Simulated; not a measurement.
# The hydrogen interstitial H_i (bond centre, by O) in LaOF (P4/nmm) at charge +1, part 2 of 2

How does the lattice of LaOF (P4/nmm) respond to H_i (bond centre, by O) at charge +1, and which states lie at the filling edge? The model is a cell of 48 host atoms with 1 H put in.

Plane-wave PAW DFT, LDA; relaxation and single points of a defect supercell at fixed charge in a uniform background.

So far: The structure; Geometry, LDA.

## (3) Single point

Level of this step: plane-wave PAW DFT, LDA; single point of a charged defect supercell on the structure relaxed with LDA.

Defect states can disperse in a cell of this size, so the energy is taken again at a 2×2×2 shifted mesh, on the relaxed structure. This run also reports how far each state near the gap is spread.

The sampling is now a 2×2×2 shifted mesh.

The input, qp1.point/input.yaml:

```yaml
crystal:
  checkpoint: "../qp1.relax_smeared.run"
  host: checkpoint
total_charge: 1
basis:
  ecutwfc: 420
  xc_grid: 2
hamiltonian:
  xc: lda
kpoints:
  mp_grid: { grid: [2, 2, 2], shift: [0.5, 0.5, 0.5] }
scf:
  occupations: { method: fermi_dirac, width: 0.01 }
  max_iter: 80
output:
  forces: true
  eigenvalues: true
  charged_corrections:
    epsilon: [3.78, 3.78, 3.33]
    static_epsilon: [17.99, 17.99, 12.96]
    defect_position: [0.375, 0.5, 0.803926]
  eigenstates: { localisation: true }
  populations: true
  band_densities: [{ bands: [v1, v1] }, { bands: [c1, c1] }]
  write_density: true
  write_potential: true
  volumetric_format: npy
checkpoint:
  write: "../qp1.point.run"
  compress: false
  write_wavefunctions: false
  write_every: 100000
```

Command:

```sh
dft run input.yaml --threads 4 --pin off --max-ram 7536MiB --backend cpu --events-out ev --progress --plain --runs-dir out
```

Numbers of over 12 decimals in the logs are rounded to 6 here.

The log of the run:

```text
[...]
crystal.checkpoint: the structure is that of <dir>, a `relax` run, at its step 15: its result, under lda at a charge of 1 e; 49 atoms read, 0 with a starting moment; no density is read with it (checkpoint.read); crystal.structure_sha256 for this input is
La: projections on atomic orbitals take those of the free atom [Kr 4d10] 4f0 5s2 5p6 5d1 6s2, of charge +0.00 (hamiltonian.pseudopotentials.projection_atoms); the dataset's partial waves leave at most 1.9e-5 of an orbital's norm unspanned inside its sphere
[...]
Crystal: 49 atoms, lattice volume = 731.596 Å³
Basis set: ecut = 420 eV, 14327 PW (Γ), exchange–correlation on 108×108×160 points (8 copies of the dense FFT grid, shifted against one another)
Bands: 241, of which v1, the nominal top of the filled ones, is band 192 counted from 1 (191 counted from 0)
Symmetry: 1 space group operations
[...]
k-points: 4 of 8 (time reversal used)
[...]
SCF iter   1: F=—  HF=-118931.706732 eV  |F-HF|=—  |Δ(HF+E_count)|=         —  Δρ=1.24e-2  dr2=1.11e0  ethr=1.77e-3  ⟨swp⟩=8.0  Hψ=4225  notcnv=0  defer=3
[...]
SCF iter  10: F=-118931.447123 eV  HF=-118931.447123 eV  |F-HF|=5.91e-9  |Δ(HF+E_count)|=   5.03e-8  Δρ=1.55e-6  dr2=1.68e-8  ethr=2.60e-11  ⟨swp⟩=26.5  Hψ=10300  notcnv=0
SCF 1 converged in 10 iterations: F = -118931.447123 eV  dr2 = 1.68e-8
[...]
SCF converged after 10 iterations
Free energy (F): -118931.447123 eV
[...]
Internal energy: -118931.447123 eV  (E = F + TS)
E sigma→0 (E₀):  -118931.447123 eV
Fermi energy:    10.715249 eV
[...]
--- Forces (eV/Å), atoms counted from 1 ---
  atom   1  La     0.00135522     0.00237969    -0.07786709
  atom   2  La    -0.00041835     0.00481312     0.05927000
  [... 7 atoms left out ...]
  atom  10  O     -0.00534076    -0.01351716    -0.00137991
  [... 6 atoms left out ...]
  atom  17  F     -0.00240786     0.00038324     0.00207262
  [... 1 atom left out ...]
  atom  19  La     0.06395991     0.01979572    -0.06016372
  [... 1 atom left out ...]
  atom  21  O      0.00031885     0.01022646    -0.05443182
  atom  22  O     -0.01783171     0.01980152    -0.02637536
  [... 9 atoms left out ...]
  atom  32  La     0.00114863     0.02921983     0.11992866
  [... 9 atoms left out ...]
  atom  42  F     -0.00059562    -0.00397575    -0.00268691
  [... 1 atom left out ...]
  atom  44  La     0.00009953    -0.04073172     0.12720535
  atom  45  O     -0.00062526    -0.11269105    -0.07980312
  [... 3 atoms left out ...]
  atom  49  H     -0.00013817     0.07919587     0.03292596
  max |Σ_I F_I| component: 5.82e-5 eV/Å
[...]
F Makov-Payne    = n/a  (the rows are of the electrons' constant alone; dft place-levels tells what screens the charge)
[...]
--- Band table (eV) ---
[...]
[... further k-points left out ...]
--- Löwdin populations: 49 sites ---
  site symbol       q [e]
     0     La     10.0698
     1     La     10.0722
  [... 7 atoms left out ...]
     9      O      6.4812
  [... 6 atoms left out ...]
    16      F      7.3901
  [... 1 atom left out ...]
    18     La     10.0664
  [... 1 atom left out ...]
    20      O      6.4442
    21      O      6.5096
  [... 9 atoms left out ...]
    31     La     10.0239
  [... 9 atoms left out ...]
    41      F      7.4094
  [... 1 atom left out ...]
    43     La     10.0468
    44      O      6.5122
  [... 3 atoms left out ...]
    48      H      0.6338
  spilling = 0.002058 (of n_electrons = 384.000000)
--- Band densities, each state counted as filled ---
  window                                       electrons  max residual (eV)  cut levels
  bands: [v1, v1]                               2.000000             1.5e-9           0
  bands: [c1, c1]                               2.000000             4.4e-4           0
```

Wall time 81 s (4 threads of Arm Neoverse V1, shared host); peak memory 3.4 GiB; 5.3 min of CPU time.

Under LDA at a 2×2×2 shifted mesh the largest force component on this structure is 0.14 eV/Å, so it isn't at rest in these settings.

States next to the filling edge at the first k-point, on the run's own zero (eigenstates.tsv). The participation number counts the atoms that a state is spread over, of 49; bands count from 0.

```csv
spin,band,energy (eV),occupation,participation,largest share on,share
both,186,8.197,2.00,9.7,O33,0.16
both,187,8.269,2.00,9.1,O9,0.17
both,188,8.393,2.00,10.3,O39,0.14
both,189,8.402,2.00,10.1,O16,0.14
both,190,8.405,2.00,11.4,O39,0.12
both,191,8.519,2.00,10.2,O40,0.12
both,192,12.910,0.00,17.5,H49,0.14
both,193,13.043,0.00,23.8,La32,0.08
both,194,13.115,0.00,31.2,La44,0.08
both,195,13.163,0.00,31.6,La44,0.09
both,196,13.198,0.00,29.2,La43,0.08
```

Under LDA at the first k-point of a 2×2×2 shifted mesh, the highest filled state is spread over 10 of 49 atoms, and the lowest empty one, 4.39 eV above it, is spread over 18 of 49 atoms.

Löwdin populations of the atoms near the centre, and their excess over far atoms of the same element, which can also hold differences between inequivalent host sites (the log counts sites from 0):

```csv
atom,distance from the centre (Å),electrons,excess
O45,1.12,6.512,0.048
H49,1.30,0.634,-
La19,1.33,10.066,0.006
O22,2.24,6.510,0.045
O10,2.33,6.481,0.017
F42,2.40,7.409,0.026
La32,2.95,10.024,-0.037
La44,3.07,10.047,-0.014
```

Smooth density of the highest filled band in the ac plane at fractional y = 0.500, through the centre, with atoms of La and O and F within 0.45 Å of it.

Ten steps, logarithmic in the rise over the least value, from '0' (0.00 Å⁻³) to '9' (0.25 Å⁻³), each cell a mean:
```
0000000000000000000000
0000000000000000000000
0000000000000000000000
0000000000000000000000
0000000000000000000000
0000000000000000000000
0000000000000000000000
0000000000000000000000
0000000000000000000000
0000000000000000000000
0000000000000000000000
1100000000000000000001
0000000000000000000000
0001201100000011012000
0001222200110012222000
3210222102343102321123
7642000025786310001357
9852000036997410001479
9742000026997410001368
5421000014665200000235
2110000001222100000012
0000000000000000000000
0000000000000000000000
1000000000000000000000
```
Columns run along a (8.0 Å), rows up along c (11.4 Å). Atoms in or near the plane, at fractional coordinates: La at (0.25, 0.36), O at (0.00, 0.25), F at (0.00, 0.00), La at (0.23, 0.87), O at (0.00, 0.75), F at (0.00, 0.50), La at (0.75, 0.36), O at (0.50, 0.25), F at (0.50, 0.00), La at (0.76, 0.87), O at (0.50, 0.76), F at (0.50, 0.50).

Smooth density of the lowest empty band in the ac plane at fractional y = 0.500, through the centre, with atoms of La and O and F within 0.45 Å of it.

Values in units of 1e-2 Å⁻³, 13 rows by 16 columns, each cell a mean:
```
0.1 0.0 0.1 0.4 0.6 0.1 0.0 0.9 1.6 0.1 0.1 0.4 0.6 0.1 0.0 0.0
0.0 0.1 1.1 5.5 5.6 0.9 0.2 0.1 0.1 0.1 0.4 3.7 6.6 2.3 0.3 0.0
0.2 0.1 0.4 1.2 1.5 0.5 0.3 3.2 5.0 0.6 0.3 1.2 1.5 0.6 0.2 0.1
0.4 0.1 0.1 0.1 0.2 0.1 0.1 1.9 3.5 0.2 0.1 0.2 0.2 0.1 0.0 0.2
0.0 0.1 0.1 0.1 0.1 0.1 0.1 0.1 0.2 0.1 0.1 0.1 0.1 0.1 0.1 0.0
0.0 0.0 0.1 0.1 0.1 0.1 0.0 0.0 0.0 0.0 0.1 0.1 0.1 0.1 0.0 0.0
0.2 0.1 0.0 0.0 0.0 0.0 0.0 0.2 0.2 0.0 0.0 0.0 0.0 0.0 0.0 0.2
0.0 0.0 0.0 0.1 0.1 0.0 0.0 0.0 0.0 0.0 0.0 0.1 0.1 0.0 0.0 0.0
0.0 0.0 0.0 0.2 0.2 0.0 0.0 0.0 0.0 0.0 0.0 0.1 0.2 0.1 0.0 0.0
0.0 0.0 0.0 0.0 0.0 0.0 0.0 0.0 0.0 0.0 0.0 0.0 0.0 0.0 0.0 0.0
0.0 0.0 0.0 0.0 0.0 0.0 0.0 0.0 0.0 0.0 0.0 0.0 0.0 0.0 0.0 0.0
0.0 0.0 0.0 0.0 0.0 0.0 0.0 0.0 0.0 0.0 0.0 0.0 0.0 0.0 0.0 0.0
0.4 0.0 0.0 0.0 0.1 0.0 0.0 0.6 1.1 0.1 0.0 0.0 0.1 0.0 0.0 0.2
```
Columns run along a (8.0 Å), rows up along c (11.4 Å). Atoms in or near the plane, at fractional coordinates: La at (0.25, 0.36), O at (0.00, 0.25), F at (0.00, 0.00), La at (0.23, 0.87), O at (0.00, 0.75), F at (0.00, 0.50), La at (0.75, 0.36), O at (0.50, 0.25), F at (0.50, 0.00), La at (0.76, 0.87), O at (0.50, 0.76), F at (0.50, 0.50).

Electrostatic potential energy in the ac plane at fractional y = 0.500, through the centre, with atoms of La and O and F within 0.45 Å of it. With pseudopotentials it is smooth inside the atoms' cores, unlike the true potential.

Ten even steps from '_' (-36 eV) to '@' (14 eV), each cell a mean:
```
..++%%%%######%%@@##::..==@@@@%%####%%%%##::
%%%%%%++::..::**%%@@%%##@@@@##==....--##%%%%
@@%%**....--__::##@@@@@@@@%%==__::::__==%%@@
@@%%**....==__::##%%@@@@@@%%==__::--__==%%@@
++##%%++::..::++%%%%++==**%%##--....--**%%**
__--%%%%######%%@@++____::%%@@%%####%%%%**__
..++@@@@@@@@@@@@@@##--::++@@@@@@@@@@@@@@##::
%%@@@@@@@@@@@@@@@@@@@@@@@@@@@@@@@@@@@@@@@@@@
@@@@@@@@@@@@@@@@@@@@@@@@@@@@@@@@@@@@@@@@@@@@
@@@@@@@@@@@@@@@@@@@@@@@@@@@@@@@@@@@@@@@@@@@@
++%%@@@@@@@@@@@@@@@@++==##@@@@@@@@@@@@@@@@**
__--@@@@@@@@@@@@@@**____--@@@@@@@@@@@@@@**__
..++@@@@%%##%%%%@@##--::++@@@@%%##%%%%@@##::
%%@@%%**==::--++%%@@@@%%@@%%##==::--++%%@@@@
@@@@##--__::....**%%@@@@@@##--__::....**%%@@
@@@@##::__++::__++%%@@@@@@##::__++::__++%%@@
++%%%%++..__..--##%%****##%%++..__..--##%%**
__--%%%%##****%%@@**..__--%%%%##****%%@@**..
..++@@@@@@@@@@@@@@##::..==@@@@@@@@@@@@@@##::
%%@@@@@@@@@@@@@@@@@@@@%%@@@@@@@@@@@@@@@@@@@@
@@@@@@@@@@@@@@@@@@@@@@@@@@@@@@@@@@@@@@@@@@@@
@@@@@@@@@@@@@@@@@@@@@@@@@@@@@@@@@@@@@@@@@@@@
++%%@@@@@@@@@@@@@@@@##**%%@@@@@@@@@@@@@@@@**
__--%%@@@@@@@@@@@@**..__--@@@@@@@@@@@@@@**__
```
Columns run along a (8.0 Å; values clipped at the 3rd and 97th percentile), rows up along c (11.4 Å). Atoms in or near the plane, at fractional coordinates: La at (0.25, 0.36), O at (0.00, 0.25), F at (0.00, 0.00), La at (0.23, 0.87), O at (0.00, 0.75), F at (0.00, 0.50), La at (0.75, 0.36), O at (0.50, 0.25), F at (0.50, 0.00), La at (0.76, 0.87), O at (0.50, 0.76), F at (0.50, 0.50).

From the caveats of place-levels on the LDA run of this state at a 2×2×2 shifted mesh, each cut to its opening words:

- charge +1: it parts from the run at its places by a charge that spreads by about 2.6 Å along one vector (1.4 Å or more is wide), by its potential at epsilon [3.78, 3.78, [...]
- charge +1: its displacements don't fall off away from the defect: farther atoms stand 0.029 Å off the host's places

## (4) What came out

| Property | Result |
| --- | --- |
| charge | +1 |
| total moment | none, the run has no spin polarisation |
| energy gained in the first finished relaxation of this state as set up | 16.21 eV, from the start as set up |
| largest displacement from the places given at the start | 1.31 Å |
| neighbours of H49 | O 0.98, O 2.30, O 2.31, F 2.35, La 2.36, La 2.42, La 2.42 Å |
| highest filled state at the first k-point | spread over 10 of 49 atoms |
| lowest empty state at the first k-point | 4.39 eV above it, spread over 18 of 49 atoms |

**Reading.** At charge +1 the cell relaxes by 16.21 eV from its start (a figure that depends in part on that start) in its first finished relaxation; after the last one (LDA) atoms stand up to 1.31 Å from the places given at the start; at the first k-point the highest filled state is spread over 10 of 49 atoms and the lowest empty one lies 4.39 eV above it. place-levels (LDA) holds charge +1 at 0 μB. The energy fell by 16.215 eV from the randomly displaced start; against the sites as typed, H49 ends farthest off, by 1.31 Å, once the mean shift is taken out. H49 ends 1.30 Å from where it was put, so the defect's name tells the start alone. Against a neutral run at the same places, place-levels reads the difference in charge as wide (2.60 Å where it is widest against the cell, wide from 1.39 Å); the carrier so read can be that of either run. What this leaves open: the images are only 8.0 Å apart; LDA makes the gap too small and tends to spread out bound carriers; spin–orbit coupling, which can matter with heavy atoms, is left out; force components of up to 0.14 eV/Å remain in a run at the final settings.

[Logs are printed without paths, hosts, clocks, repeated set-up lines and the standing remarks that a program may print on its own settings, such as how far it seeks lower states.]

[Hosts, paths, dates, database ids (printed as entryN), source tags and the programs' standing remarks are cut or masked in the printed files.]

[A defect's name tells the site on which it was built; relaxed atoms can leave that site.]

[For some hosts the program warned that the k-mesh of the response run may be too coarse for force constants and the static dielectric constant; such warnings are not shown here.]
